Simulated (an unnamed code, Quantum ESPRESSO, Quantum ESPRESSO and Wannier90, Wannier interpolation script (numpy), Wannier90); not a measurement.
# BaBi3: spin Hall conductivity from Wannier functions

How well does BaBi3 turn a charge current into a spin current?

Calculated with Quantum ESPRESSO and Wannier90; PBE, plane waves, spinors with spin–orbit coupling; Wannier interpolation.

## (1) Starting point

Symmetry: Pm-3m, No. 221, cubic system. Conventional cell: a = 5.152 Å, b = 5.152 Å, c = 5.152 Å, α = 90.00°, β = 90.00°, γ = 90.00°. Nearest to Ba lie 12 Bi at 3.64 Å. Nearest to Bi lie 8 Bi at 3.64 Å and 4 Ba at 3.64 Å. Farther neighbours are not listed.

Structure file:

```cif
data_structure
_symmetry_space_group_name_H-M 'Pm-3m'
_symmetry_Int_Tables_number 221
_cell_length_a 5.1524
_cell_length_b 5.1524
_cell_length_c 5.1524
_cell_angle_alpha 90.000
_cell_angle_beta 90.000
_cell_angle_gamma 90.000
_cell_volume 136.78
loop_
_atom_site_label
_atom_site_type_symbol
_atom_site_symmetry_multiplicity
_atom_site_Wyckoff_symbol
_atom_site_fract_x
_atom_site_fract_y
_atom_site_fract_z
_atom_site_occupancy
Ba1 Ba 1 a 0.00000 0.00000 0.00000 1
Bi1 Bi 3 c 0.00000 0.50000 0.50000 1
```

The cell is taken from the Materials Project. The cell comes from a database of computed structures and need not be a phase that has been made.

## (2) SCF on spinors

A spin Hall current needs spin–orbit coupling here, so the states are spinors from the start. The run fixes the density and the energy scale for the windows of the Wannier step.

The input, scf.in:

```
&control
  calculation = 'scf', prefix = 'w', outdir = './tmp', pseudo_dir = './pseudo'
/
&system
  ibrav = 0, nat = 4, ntyp = 2
  ecutwfc = 50
  occupations = 'smearing', smearing = 'fd', degauss = 0.003675
  nbnd = 83
  noncolin = .true., lspinorb = .true.
/
&electrons
  conv_thr = 1e-09, mixing_beta = 0.4, mixing_mode = 'plain', electron_maxstep = 100
/
CELL_PARAMETERS angstrom
 5.15243152 0.00000000 0.00000000
 0.00000000 5.15243152 0.00000000
 0.00000000 0.00000000 5.15243152
ATOMIC_SPECIES
 Ba 1.0 Ba.upf
 Bi 1.0 Bi.upf
ATOMIC_POSITIONS crystal
 Ba 0.00000000 0.00000000 0.00000000
 Bi 0.00000000 0.50000000 0.50000000
 Bi 0.50000000 0.00000000 0.50000000
 Bi 0.50000000 0.50000000 0.00000000
K_POINTS automatic
 4 4 4 0 0 0
```

Run with:

```
OMP_NUM_THREADS=1 mpirun -n 4 pw.x -nk 4 -in scf.in > scf.out
```

Output:

```text
[excerpt: banner, timings and solver notes left out]
Program PWSCF v.7.5 starts
     bravais-lattice index     =            0
     lattice parameter (alat)  =       9.7367  a.u.
     unit-cell volume          =     923.0671 (a.u.)^3
     number of atoms/cell      =            4
     number of atomic types    =            2
     number of electrons       =        55.00
     number of Kohn-Sham states=           83
     kinetic-energy cutoff     =      50.0000  Ry
     charge density cutoff     =     200.0000  Ry
     scf convergence threshold =      1.0E-09
     mixing beta               =       0.4000
     number of iterations used =            8  plain     mixing
     Exchange-correlation= PBE
                           (   1   4   3   4   0   0   0)
     Non magnetic calculation with spin-orbit
     celldm(1)=   9.736684  celldm(2)=   0.000000  celldm(3)=   0.000000
     celldm(4)=   0.000000  celldm(5)=   0.000000  celldm(6)=   0.000000
     crystal axes: (cart. coord. in units of alat)
               a(1) = (   1.000000   0.000000   0.000000 )
               a(2) = (   0.000000   1.000000   0.000000 )
               a(3) = (   0.000000   0.000000   1.000000 )
     reciprocal axes: (cart. coord. in units 2 pi/alat)
               b(1) = (  1.000000  0.000000  0.000000 )
               b(2) = (  0.000000  1.000000  0.000000 )
               b(3) = (  0.000000  0.000000  1.000000 )
     PseudoPot. # 1 for Ba read from file:
     ./pseudo/Ba.upf
     Pseudo is Norm-conserving + core correction, Zval = 10.0
     Generated using ONCVPSP code by D. R. Hamann
     PseudoPot. # 2 for Bi read from file:
     ./pseudo/Bi.upf
     Pseudo is Norm-conserving + core correction, Zval = 15.0
     Generated using ONCVPSP code by D. R. Hamann
     atomic species   valence    mass     pseudopotential
     Ba               10.00     1.00000     Ba( 1.00)
     Bi               15.00     1.00000     Bi( 1.00)
     48 Sym. Ops., with inversion, found
   Cartesian axes
     site n.     atom                  positions (alat units)
         1        Ba     tau(   1) = (   0.0000000   0.0000000   0.0000000  )
         2        Bi     tau(   2) = (   0.0000000   0.5000000   0.5000000  )
         3        Bi     tau(   3) = (   0.5000000   0.0000000   0.5000000  )
         4        Bi     tau(   4) = (   0.5000000   0.5000000   0.0000000  )
     number of k points=    10  Fermi-Dirac smearing, width (Ry)=  0.0037
                       cart. coord. in units 2pi/alat
[... cut ...]
   -13.3559 -13.3559 -13.3530 -13.3530 -13.3350 -13.3350 -10.4303 -10.4303
   -10.4080 -10.4080 -10.3947 -10.3947 -10.3903 -10.3903 -10.3772 -10.3772
   -10.3764 -10.3764 -10.3656 -10.3656 -10.3387 -10.3387 -10.3326 -10.3326
    -3.9353  -3.9353  -2.0912  -2.0912  -1.9710  -1.9710   0.3214   0.3214
     0.5299   0.5299   0.5893   0.5893   6.7249   6.7249   7.0306   7.0306
     7.8190   7.8190   8.3881   8.3881  11.1970  11.1970  11.9402  11.9402
    11.9534  11.9534  13.1906  13.1906  13.7359  13.7359  13.9624  13.9624
    14.5080  14.5080  15.0923  15.0923  15.4305  15.4305  16.0134  16.0134
    16.0754  16.0754  17.7072  17.7072  17.7913  17.7913  19.0014  19.0014
    19.9436  19.9437  20.0266
          k =-0.5000-0.5000-0.5000 (  5520 PWs)   bands (ev):
   -17.1703 -17.1703 -13.3859 -13.3859 -13.3859 -13.3859 -13.3597 -13.3597
   -13.3547 -13.3547 -13.3547 -13.3547 -13.3285 -13.3285 -10.4373 -10.4373
   -10.4167 -10.4167 -10.3939 -10.3939 -10.3939 -10.3939 -10.3730 -10.3730
   -10.3730 -10.3730 -10.3603 -10.3603 -10.3268 -10.3268 -10.3268 -10.3268
    -3.9339  -3.9339  -2.0021  -2.0021  -2.0021  -2.0021   0.4384   0.4384
     0.4429   0.4429   0.4429   0.4429   5.9992   5.9992   7.4493   7.4493
     7.4493   7.4493   8.1200   8.1200  12.6372  12.6372  13.3052  13.3052
    13.3052  13.3052  13.4114  13.4114  14.3199  14.3199  14.3199  14.3199
    14.3783  14.3783  14.6630  14.6630  14.6630  14.6630  14.6955  14.6955
    14.6955  14.6955  18.9645  18.9645  18.9645  18.9645  19.0254  19.0254
    19.0603  19.0603  19.0603
     the Fermi energy is    10.6894 ev
!    total energy              =    -547.72669048 Ry
     estimated scf accuracy    <          2.1E-10 Ry
     smearing contrib. (-TS)   =      -0.00106947 Ry
     internal energy E=F+TS    =    -547.72562101 Ry
     The total energy is F=E-TS. E is the sum of the following terms:
     one-electron contribution =    -152.71566735 Ry
     hartree contribution      =     108.11389093 Ry
     xc contribution           =    -142.67476039 Ry
     ewald contribution        =    -360.44908421 Ry
     convergence has been achieved in   8 iterations
     XML data file, charge density, pseudopotentials, collected wavefunctions
     Called by init_run:
     Called by electrons:
     Called by c_bands:
     Called by *egterg:
     Called by h_psi:
                                        0.00s GPU  (     125 calls)
     General routines
     Parallel routines
=------------------------------------------------------------------------------=
   JOB DONE.
=------------------------------------------------------------------------------=
=------------------------------------------------------------------------------=
   JOB DONE.
=------------------------------------------------------------------------------=
```

Wall time 51 s (4 MPI ranks of Arm Neoverse V1, shared host).

This step gave:

```yaml
fermi_energy: 10.69 eV
```

The run, held to time reversal, converged; its Fermi energy lies at 10.69 eV on this program's zero.

## (3) Reference path

A path that lies mostly off the mesh serves as the test of the interpolation.

The input, bands.in:

```
&control
  calculation = 'bands', prefix = 'w', outdir = './tmp', pseudo_dir = './pseudo', verbosity = 'low'
/
&system
  ibrav = 0, nat = 4, ntyp = 2
  ecutwfc = 50
  occupations = 'smearing', smearing = 'fd', degauss = 0.003675
  nbnd = 83
  noncolin = .true., lspinorb = .true.
/
&electrons
  conv_thr = 1e-09, mixing_beta = 0.4, mixing_mode = 'plain', electron_maxstep = 100, diago_full_acc = .true.
/
CELL_PARAMETERS angstrom
 5.15243152 0.00000000 0.00000000
 0.00000000 5.15243152 0.00000000
 0.00000000 0.00000000 5.15243152
ATOMIC_SPECIES
 Ba 1.0 Ba.upf
 Bi 1.0 Bi.upf
ATOMIC_POSITIONS crystal
 Ba 0.00000000 0.00000000 0.00000000
 Bi 0.00000000 0.50000000 0.50000000
 Bi 0.50000000 0.00000000 0.50000000
 Bi 0.50000000 0.50000000 0.00000000
K_POINTS crystal_b
6
 0.00000000 0.00000000 0.00000000 10
 0.00000000 0.50000000 0.00000000 10
 0.50000000 0.50000000 0.00000000 10
 0.00000000 0.00000000 0.00000000 10
 0.50000000 0.50000000 0.50000000 10
 0.00000000 0.50000000 0.00000000 10
```

Run with:

```
OMP_NUM_THREADS=1 mpirun -n 4 pw.x -nk 4 -in bands.in > bands.out
```

Output:

```text
[excerpt: banner, timings and solver notes left out]
[banner, memory and clock lines left out]
     bravais-lattice index     =            0
     lattice parameter (alat)  =       9.7367  a.u.
     unit-cell volume          =     923.0671 (a.u.)^3
     number of atoms/cell      =            4
     number of atomic types    =            2
     number of electrons       =        55.00
     number of Kohn-Sham states=           83
     kinetic-energy cutoff     =      50.0000  Ry
     charge density cutoff     =     200.0000  Ry
     Exchange-correlation= PBE
[...]
-3.9307  -3.9307  -2.2350  -2.2350  -1.8537  -1.8537  -0.0108  -0.0108
     0.1895   0.1895   1.4843   1.4843   7.1835   7.1835   8.4238   8.4238
     8.7903   8.7903   8.8755   8.8755   9.1650   9.1650  10.6187  10.6187
    10.7137  10.7137  11.6787  11.6787  12.9220  12.9220  13.4350  13.4350
    13.9954  13.9954  15.6096  15.6096  16.3552  16.3552  16.6949  16.6949
    16.9313  16.9313  17.1341  17.1341  17.3930  17.3930  18.1181  18.1181
    18.8103  18.8103  19.1593
     XML data file, pseudopotentials, collected wavefunctions
                                        0.00s GPU  (     655 calls)
                                        0.00s GPU  (     655 calls)
```

Run time: 3.6 min. Hardware: 4 MPI ranks.

## (4) States on the Wannier mesh

This interface needs every point of a uniform mesh, without symmetry, and many empty states for the outer window.

The input, nscf.in:

```
&control
  calculation = 'nscf', prefix = 'w', outdir = './tmp', pseudo_dir = './pseudo', verbosity = 'low'
/
&system
  ibrav = 0, nat = 4, ntyp = 2
  ecutwfc = 50
  occupations = 'smearing', smearing = 'fd', degauss = 0.003675
  nbnd = 124
  noncolin = .true., lspinorb = .true.
  nosym = .true., noinv = .true.
/
&electrons
  conv_thr = 1e-09, mixing_beta = 0.4, mixing_mode = 'plain', electron_maxstep = 100, diago_full_acc = .true.
/
CELL_PARAMETERS angstrom
 5.15243152 0.00000000 0.00000000
 0.00000000 5.15243152 0.00000000
 0.00000000 0.00000000 5.15243152
ATOMIC_SPECIES
 Ba 1.0 Ba.upf
 Bi 1.0 Bi.upf
ATOMIC_POSITIONS crystal
 Ba 0.00000000 0.00000000 0.00000000
 Bi 0.00000000 0.50000000 0.50000000
 Bi 0.50000000 0.00000000 0.50000000
 Bi 0.50000000 0.50000000 0.00000000
K_POINTS crystal
27
 0.0000000000 0.0000000000 0.0000000000 0.03703704
 0.0000000000 0.0000000000 0.3333333333 0.03703704
 0.0000000000 0.0000000000 0.6666666667 0.03703704
 ... (the rest of the uniform mesh)
```

Run with:

```
OMP_NUM_THREADS=1 mpirun -n 4 pw.x -nk 4 -in nscf.in > nscf.out
```

Output:

```text
[excerpt: banner, timings and solver notes left out]
[banner, memory and clock lines left out]
     bravais-lattice index     =            0
     lattice parameter (alat)  =       9.7367  a.u.
     unit-cell volume          =     923.0671 (a.u.)^3
     number of atoms/cell      =            4
     number of atomic types    =            2
     number of electrons       =        55.00
     number of Kohn-Sham states=          124
     kinetic-energy cutoff     =      50.0000  Ry
     charge density cutoff     =     200.0000  Ry
[...]
21.2534  21.2534  21.3640  21.3640  21.7006  21.7006  22.5893  22.5893
    23.0112  23.0112  23.1712  23.1712  23.6340  23.6340  23.9011  23.9011
    23.9685  23.9685  24.6645  24.6645  24.8402  24.8402  26.2733  26.2733
    26.2884  26.2884  26.2928  26.2928  26.6114  26.6114  27.6915  27.6915
    28.2053  28.2053  28.4043  28.4043
     the Fermi energy is    10.9009 ev
     (compare with:    10.6894 eV, computed in scf)
     XML data file, pseudopotentials, collected wavefunctions
                                        0.00s GPU  (     420 calls)
                                        0.00s GPU  (     420 calls)
```

Run time: 3.6 min. Hardware: 4 MPI ranks.

## (5) Overlaps, projections and spin matrices

Overlaps between neighbouring points give spreads and the position operator; the spin matrices serve the spin current.

The input, pw2wan.in:

```
&inputpp
  outdir = './tmp', prefix = 'w', seedname = 'w'
  write_mmn = .true., write_amn = .true., write_spn = .true., spn_formatted = .true.
/
```

Run with:

```
OMP_NUM_THREADS=1 mpirun -n 4 pw2wannier90.x -in pw2wan.in > pw2wannier90.out
```

Output:

```text
[excerpt: banner, timings and solver notes left out]
[banner, memory and clock lines left out]
     Reading nscf_save data
     ./tmp/w.save/
     IMPORTANT: XC functional enforced from input :
     Exchange-correlation= PBE
                           (   1   4   3   4   0   0   0)
     Any further DFT definition will be discarded
     Please, verify this is what you really want
     Reading collected, re-writing distributed wavefunctions
      Spin CASE ( non-collinear )
  Wannier mode is: standalone
  -----------------
  *** Reading nnkp
  -----------------
[...]
0.000000    0.000000    0.000000  1  1  1    1.000000
[... cut ...]
  *** Compute  A projections
  Number of local k points =       27
  AMN calculated
  ---------------
  *** Compute  M
  ---------------
  Number of local k points =       27
  MMN calculated
  ------------------
  *** Compute  Spin
  ------------------
  Number of local k points =       27
  SPIN calculated
  *** Orbital terms are not computed
  *** SHC terms are not computed
  ----------------
  *** Write bands
  ----------------
  *** Plot info is not printed
  *** Parity info is not printed
  ------------
  *** Stop pp
  ------------
     Internal routines:
     Internal routines:
```

Wall time 26 s (4 MPI ranks); 1.8 min of CPU time.

## (6) Wannier90

The subspace is chosen for smoothness across the zone with the frozen states kept; with no localisation steps the functions are the projections of the trial orbitals on that subspace.

The input, w.win:

```
num_wann = 42
num_bands = 86
exclude_bands = 1-38
dis_win_max = 27.69
dis_froz_max = 12.69
dis_num_iter = 40
dis_conv_tol = 1e-7
dis_mix_ratio = 0.8
num_iter = 0
conv_tol = 1e-6
conv_window = 4
num_print_cycles = 50
guiding_centres = true
spinors = true
spn_formatted = true
write_u_matrices = true
begin projections
f=0.000000,0.000000,0.000000:s;p;d
f=0.000000,0.500000,0.500000:s;p
f=0.500000,0.000000,0.500000:s;p
f=0.500000,0.500000,0.000000:s;p
end projections
begin unit_cell_cart
ang
 5.15243152 0.00000000 0.00000000
 0.00000000 5.15243152 0.00000000
 0.00000000 0.00000000 5.15243152
end unit_cell_cart
begin atoms_frac
Ba 0.00000000 0.00000000 0.00000000
Bi 0.00000000 0.50000000 0.50000000
Bi 0.50000000 0.00000000 0.50000000
Bi 0.50000000 0.50000000 0.00000000
end atoms_frac
mp_grid = 3 3 3
begin kpoints
 0.0000000000 0.0000000000 0.0000000000
 0.0000000000 0.0000000000 0.3333333333
 0.0000000000 0.0000000000 0.6666666667
 ... (the rest of the uniform mesh)
end kpoints
```

Run with:

```
OMP_NUM_THREADS=1 mpirun -n 4 wannier90.x w > wannier90.out
```

Output:

```text
[excerpt: banners, tables of k-points and intermediate centres left out]
                                    SYSTEM
                                    ------
                              Lattice Vectors (Ang)
                    a_1     5.152432   0.000000   0.000000
                    a_2     0.000000   5.152432   0.000000
                    a_3     0.000000   0.000000   5.152432
                   Unit Cell Volume:     136.78444  (Ang^3)
                        Reciprocal-Space Vectors (Ang^-1)
                    b_1     1.219460   0.000000   0.000000
                    b_2     0.000000   1.219460   0.000000
                    b_3     0.000000   0.000000   1.219460
 *----------------------------------------------------------------------------*
 |   Site       Fractional Coordinate          Cartesian Coordinate (Ang)     |
 +----------------------------------------------------------------------------+
 | ba   1   0.00000   0.00000   0.00000   |    0.00000   0.00000   0.00000    |
 | bi   1   0.00000   0.50000   0.50000   |    0.00000   2.57622   2.57622    |
 | bi   2   0.50000   0.00000   0.50000   |    2.57622   0.00000   2.57622    |
 | bi   3   0.50000   0.50000   0.00000   |    2.57622   2.57622   0.00000    |
 *----------------------------------------------------------------------------*
[... cut ...]
  WF centre and spread   24  (  0.000000,  2.576216,  2.576216 )     2.63724910
  WF centre and spread   25  (  0.000000,  2.576216,  2.576216 )     2.32488142
  WF centre and spread   26  ( -0.000000,  2.576216,  2.576216 )     2.32488143
  WF centre and spread   27  (  2.576216, -0.000000,  2.576216 )     2.26758630
  WF centre and spread   28  (  2.576216,  0.000000,  2.576216 )     2.26758630
  WF centre and spread   29  (  2.576216,  0.000000,  2.576216 )     2.32486880
  WF centre and spread   30  (  2.576216, -0.000000,  2.576216 )     2.32486880
  WF centre and spread   31  (  2.576216, -0.000000,  2.576216 )     2.32488142
  WF centre and spread   32  (  2.576216, -0.000000,  2.576216 )     2.32488142
  WF centre and spread   33  (  2.576216, -0.000000,  2.576216 )     2.63724910
  WF centre and spread   34  (  2.576216,  0.000000,  2.576216 )     2.63724910
  WF centre and spread   35  (  2.576216,  2.576216,  0.000000 )     2.26791680
  WF centre and spread   36  (  2.576216,  2.576216,  0.000000 )     2.26791680
  WF centre and spread   37  (  2.576216,  2.576216, -0.000000 )     2.63723898
  WF centre and spread   38  (  2.576216,  2.576216, -0.000000 )     2.63723898
  WF centre and spread   39  (  2.576216,  2.576216,  0.000000 )     2.32487537
  WF centre and spread   40  (  2.576216,  2.576216,  0.000000 )     2.32487537
  WF centre and spread   41  (  2.576216,  2.576216,  0.000000 )     2.32487537
  WF centre and spread   42  (  2.576216,  2.576216, -0.000000 )     2.32487537
  Sum of centres and spreads ( 41.219452, 41.219452, 41.219452 )   124.93385463
         Spreads (Ang^2)       Omega I      =    78.217564772
        ================       Omega D      =     0.053048646
                               Omega OD     =    46.663241275
    Final Spread (Ang^2)       Omega Total  =   124.933854693
 Writing checkpoint file w.chk... done
 *---------------------------------------------------------------------------*
 |                               PLOTTING                                    |
 *---------------------------------------------------------------------------*
 *===========================================================================*
 *===========================================================================*
 All done: wannier90 exiting
```

Wannier90's subspace iteration was stopped at its cap, which is common practice; the check of the interpolation is the first test of the model.

Numbers from this step:

| Item | Value |
| --- | --- |
| gauge-invariant spread | 78.22 Å² |
| diagonal spread | 0.05305 Å² |
| off-diagonal spread | 46.66 Å² |
| total spread | 124.9 Å² |

(Continued in part 2 of 2.)

[Logs and program files are shortened in this print: banners, set-up blocks, solver, clock and traceback lines can be left out without a mark of their own.]

[Logs are printed without paths, hosts, clocks, repeated set-up lines and the standing remarks that a program may print on its own settings, such as how far it seeks lower states.]

[Hosts, paths, dates, database ids (printed as entryN), source tags and the programs' standing remarks are cut or masked in the printed files.]

[Where a cell is said to come from a database of computed structures, the database is the Materials Project.]

[Lattice constants of own cells that a recipe calls measured were typed without a cited source.]
